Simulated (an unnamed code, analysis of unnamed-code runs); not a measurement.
# A hop of F in BaBrF (P4/nmm), charge +1, part 4 of 4

How high is the barrier when F changes place in BaBrF (P4/nmm)? The case: V_F hop (3.2 Å), charge +1, in a cell of 48 host atoms with 1 F taken out.

unnamed code; plane-wave PAW DFT, PBEsol; nudged elastic band between two relaxed defect structures at fixed charge in a uniform background.

So far, barrier forward (eV): step 4 (nudged elastic band, charge +1, PBEsol) 0.644; step 6 (barrier from single points, PBEsol, denser k-mesh) 0.650.

## Step 8: Band with another choice: wide smearing

A wide smearing tests how much the barrier leans on the occupations.

This step: plane-wave PAW DFT, PBEsol; nudged elastic band between two relaxed defect structures at fixed charge in a uniform background.

qp1.try0/input.yaml

```yaml
crystal:
  lattice:
    - [8.91499629, 0.0, 0.0]
    - [0.0, 8.91499629, 0.0]
    - [0.0, 0.0, 14.7771965]
  atoms:
    - { symbol: Ba, position: [-0.00011391, 0.25089606, 0.40469367] }
    - { symbol: Ba, position: [0.24974217, -2.248e-05, 0.09498388] }
    - { symbol: Br, position: [0.2465708, -8.091e-05, 0.32441679] }
    - { symbol: Br, position: [-0.00014531, 0.25418235, 0.17853116] }
    - { symbol: F, position: [0.24976308, 0.24987327, -8.334e-05] }
    - { symbol: F, position: [-0.00015148, -3.135e-05, -4.831e-05] }
    - { symbol: Ba, position: [-0.00016247, 0.24984525, 0.90486351] }
    - { symbol: Ba, position: [0.25081261, -0.00010625, 0.59515279] }
    - { symbol: Br, position: [0.2540824, -8.555e-05, 0.82130719] }
    - { symbol: Br, position: [-0.00012259, 0.24672147, 0.67544157] }
    - { symbol: F, position: [0.25423257, 0.25429874, 0.49992259] }
    - { symbol: F, position: [-0.00014513, -4.985e-05, 0.49993854] }
    - { symbol: Ba, position: [-0.0001844, 0.74898889, 0.40469833] }
    - { symbol: Ba, position: [0.25021561, 0.49995485, 0.09629326] }
    - { symbol: Br, position: [0.26571, 0.49997185, 0.33399823] }
    - { symbol: Br, position: [-0.00012418, 0.74572376, 0.17854365] }
    - { symbol: F, position: [0.24976184, 0.75007439, -6.49e-05] }
    - { symbol: F, position: [-0.00014437, 0.49995942, 0.0007873] }
    - { symbol: Ba, position: [-0.00014366, 0.75008307, 0.90487787] }
    - { symbol: Ba, position: [0.23503626, 0.49994584, 0.60279003] }
    - { symbol: Br, position: [0.24756145, 0.49997551, 0.824984] }
    - { symbol: Br, position: [-0.0001588, 0.75320232, 0.67543409] }
    - { symbol: F, position: [0.25423581, 0.74554292, 0.4998874] }
    - { symbol: F, position: [-0.00016369, 0.49995089, 0.50068364] }
    - { symbol: Ba, position: [0.49984909, 0.23516497, 0.39708057] }
    - { symbol: Ba, position: [0.74997564, -3.11e-05, 0.09499516] }
    - { symbol: Br, position: [0.75310382, -2.24e-06, 0.32442524] }
    - { symbol: Br, position: [0.49987968, 0.24764768, 0.17488008] }
    - { symbol: F, position: [0.74994327, 0.24987282, -8.455e-05] }
    - { symbol: F, position: [0.49986876, -1.517e-05, -0.00095838] }
    - { symbol: Ba, position: [0.49984746, 0.2503291, 0.90351462] }
    - { symbol: Ba, position: [0.7489144, -2.351e-05, 0.59515665] }
    - { symbol: Br, position: [0.74564317, -5.027e-05, 0.82130216] }
    - { symbol: Br, position: [0.4998343, 0.26590206, 0.66578754] }
    - { symbol: F, position: [0.74548076, 0.25433713, 0.49989817] }
    - { symbol: F, position: [0.49986206, -5.409e-05, 0.4991687] }
    - { symbol: Ba, position: [0.49987682, 0.76475049, 0.39706387] }
    - { symbol: Ba, position: [0.74948852, 0.499953, 0.09630313] }
    - { symbol: Br, position: [0.73397638, 0.49994996, 0.33399413] }
    - { symbol: Br, position: [0.49985712, 0.75225843, 0.17486625] }
    - { symbol: F, position: [0.74995671, 0.75005774, -6.833e-05] }
    - { symbol: F, position: [0.49984881, 0.49995721, -8.802e-05] }
    - { symbol: Ba, position: [0.49986101, 0.74961414, 0.9035531] }
    - { symbol: Ba, position: [0.76467269, 0.49994865, 0.60280489] }
    - { symbol: Br, position: [0.75218417, 0.49996946, 0.82498717] }
    - { symbol: Br, position: [0.499859, 0.73397078, 0.66576169] }
    - { symbol: F, position: [0.7454721, 0.74556796, 0.49992245] }
total_charge: 1
basis:
  ecutwfc: 420
  xc_grid: 2
hamiltonian:
  xc: pbesol
kpoints:
  mp_grid: { grid: [1, 1, 1] }
scf:
  occupations: { method: gaussian, width: 0.2 }
  max_iter: 80
output:
  forces: true
neb:
  images: 7
  f_tol: 0.05
  climbing: true
  initial_path: idpp
  max_iterations: 30
  order_check: false
  optimiser: lbfgs
  final_atoms:
    - { symbol: Ba, position: [0.0143286, 0.25029315, 0.39715886] }
    - { symbol: Ba, position: [0.24950889, 0.00020541, 0.09500006] }
[... 8 atom lines left out ...]
    - { symbol: F, position: [0.24961654, 0.25028364, 0.49894291] }
[... 12 atom lines left out ...]
    - { symbol: F, position: [-0.00494533, 0.49575949, 0.4999046] }
    - { symbol: Ba, position: [0.48489778, 0.25028136, 0.3971602] }
[... 6 atom lines left out ...]
    - { symbol: Ba, position: [0.7495917, -0.01445163, 0.60265435] }
[... 1 atom line left out ...]
    - { symbol: Br, position: [0.51540736, 0.2502828, 0.66588804] }
    - { symbol: F, position: [0.50412149, 0.49576024, 0.49990173] }
    - { symbol: F, position: [0.50411453, 0.00477731, 0.49990812] }
    - { symbol: Ba, position: [0.50051536, 0.75026046, 0.40458953] }
[... 1 atom line left out ...]
    - { symbol: Br, position: [0.74960195, 0.48444579, 0.33390729] }
[... 4 atom lines left out ...]
    - { symbol: Ba, position: [0.74959809, 0.51498828, 0.60268129] }
[... 2 atom lines left out ...]
    - { symbol: F, position: [0.74963334, 0.75024943, 0.50087014] }
```

Run with:

```bash
$ dft run input.yaml --threads 4 --pin off --max-ram 7536MiB --backend cpu --events-out ev --progress --plain --runs-dir out
```

Numbers of over 12 decimals in the logs are rounded to 6 here.

Log:

```text
[...]
parallel-image band execution: 4 concurrent image workers
NEB image 0
Crystal: 47 atoms, lattice volume = 1174.450 Å³
Basis set: ecut = 420 eV, 22961 PW (Γ), exchange–correlation on 120×120×200 points (8 copies of the dense FFT grid, shifted against one another)
Bands: 235, of which v1, the nominal top of the filled ones, is band 188 counted from 1 (187 counted from 0)
Symmetry: 1 space group operations
k-points: 1
[...]
SCF iter   1: F=—  HF=-149702.997051 eV  |F-HF|=—  |Δ(HF+E_count)|=         —  Δρ=3.25e-3  dr2=2.47e-1  ethr=1.77e-3  ⟨swp⟩=17.0  Hψ=1871  notcnv=0
[...]
SCF iter  10: F=-149702.937064 eV  HF=-149702.937064 eV  |F-HF|=3.27e-8  |Δ(HF+E_count)|=   6.90e-8  Δρ=2.58e-6  dr2=4.84e-8  ethr=2.66e-11  ⟨swp⟩=5.0  Hψ=811  notcnv=0
SCF 1 converged in 10 iterations: F = -149702.937064 eV  dr2 = 4.84e-8
[...]
NEB image 8
[...]
SCF 2 converged in 9 iterations: F = -149702.937000 eV  dr2 = 7.86e-8
[...]
NEB end point (image 0): max|allowed force component| = 9.820e-3 eV/Å (the criterion of neb.relax_end_points is 1.000e-2)
NEB end point (image 8): max|allowed force component| = 1.555e-2 eV/Å (the criterion of neb.relax_end_points is 1.000e-2)
NEB image 1
[...]
SCF 3 converged in 10 iterations: F = -149702.774931 eV  dr2 = 3.71e-8
NEB image 2
[...]
- { symbol: F, position: [-0.000450, 0.000226, -3.0594936768554226e-5] }
    - { symbol: Ba, position: [0.000141, 0.248917, 0.904315] }
    - { symbol: Ba, position: [0.251669, 0.002067, 0.592932] }
    - { symbol: Br, position: [0.249233, -0.000343, 0.822417] }
    - { symbol: Br, position: [-0.009602, 0.244963, 0.670598] }
    - { symbol: F, position: [0.251923, 0.254388, 0.497451] }
    - { symbol: F, position: [-0.008409, 0.008448, 0.499905] }
    - { symbol: Ba, position: [-0.002147, 0.748250, 0.407138] }
    - { symbol: Ba, position: [0.249305, 0.501545, 0.095495] }
    - { symbol: Br, position: [0.259285, 0.505532, 0.329175] }
    - { symbol: Br, position: [-0.000158, 0.750266, 0.177746] }
    - { symbol: F, position: [0.249800, 0.749975, -3.11675130962362e-5] }
    - { symbol: F, position: [0.001490, 0.500152, 0.000437] }
    - { symbol: Ba, position: [0.000560, 0.750986, 0.905163] }
    - { symbol: Ba, position: [0.242048, 0.494014, 0.601032] }
    - { symbol: Br, position: [0.245542, 0.499214, 0.823313] }
    - { symbol: Br, position: [0.007267, 0.757672, 0.674009] }
    - { symbol: F, position: [0.258051, 0.741987, 0.499906] }
    - { symbol: F, position: [-0.002269, 0.495611, 0.502232] }
[...]
- { symbol: F, position: [0.503989, 0.002321, 0.497451] }
    - { symbol: Ba, position: [0.505619, 0.758354, 0.398650] }
    - { symbol: Ba, position: [0.750954, 0.501380, 0.094267] }
    - { symbol: Br, position: [0.750489, 0.500889, 0.320218] }
    - { symbol: Br, position: [0.500967, 0.754498, 0.176514] }
    - { symbol: F, position: [0.749724, 0.751915, 0.000440] }
    - { symbol: F, position: [0.497961, 0.502155, -5.364430441645789e-5] }
    - { symbol: Ba, position: [0.498493, 0.750568, 0.904316] }
    - { symbol: Ba, position: [0.761211, 0.511612, 0.613826] }
    - { symbol: Br, position: [0.751289, 0.501712, 0.831120] }
    - { symbol: Br, position: [0.494563, 0.740803, 0.670599] }
    - { symbol: F, position: [0.745214, 0.748129, 0.502232] }
[key lines of the parts left out:]
SCF converged after 4 iterations
Free energy (F): -149702.293259 eV
Fermi energy:    7.264304 eV
```

The job ended after 7.3 min (4 threads of Arm Neoverse V2, shared host; peak memory 3.9 GiB; 25 min of CPU time).

The run converged with other settings, drawn as a test and not checked for convergence; the results below rest on the first set.

What was changed: wide smearing.

Its highest image lies 0.64 eV above the start; the sound band gave 0.64 eV.

Here the change did no harm: 0.644 eV against the band's 0.644 eV.

## Step 9: Summary of results

* barrier forward: 0.64 eV
* barrier backward: 0.64 eV
* end less start: 0.00 eV
* hop length: 3.04 Å
* band iterations, as the log counts them: 12
* barrier from single points, PBEsol, denser k-mesh: 0.65 eV

What this shows: The top of the band lies 0.64 eV above the start and 0.64 eV above the end, which are alike in energy and neighbours. With an assumed prefactor of 1e13 per second it gives one hop a second along this one path at about 250 K; whether such hops link up through the crystal wasn't checked. At the top F35 stands 2.41 Å from its nearest Ba, 0.26 Å closer than at the start. The order of the top as a saddle was not checked for all atoms, so a bent path could be lower. No image-charge correction is applied; it largely cancels along a path if the charge stays localised alike. What this leaves open: periodic copies of the defect are only 8.9 Å apart; spin–orbit coupling, which can matter with heavy atoms, is left out.

[Logs are printed without paths, hosts, clocks, repeated set-up lines and the standing remarks that a program may print on its own settings, such as how far it seeks lower states.]

[Hosts, paths, dates, database ids (printed as entryN), source tags and the programs' standing remarks are cut or masked in the printed files.]
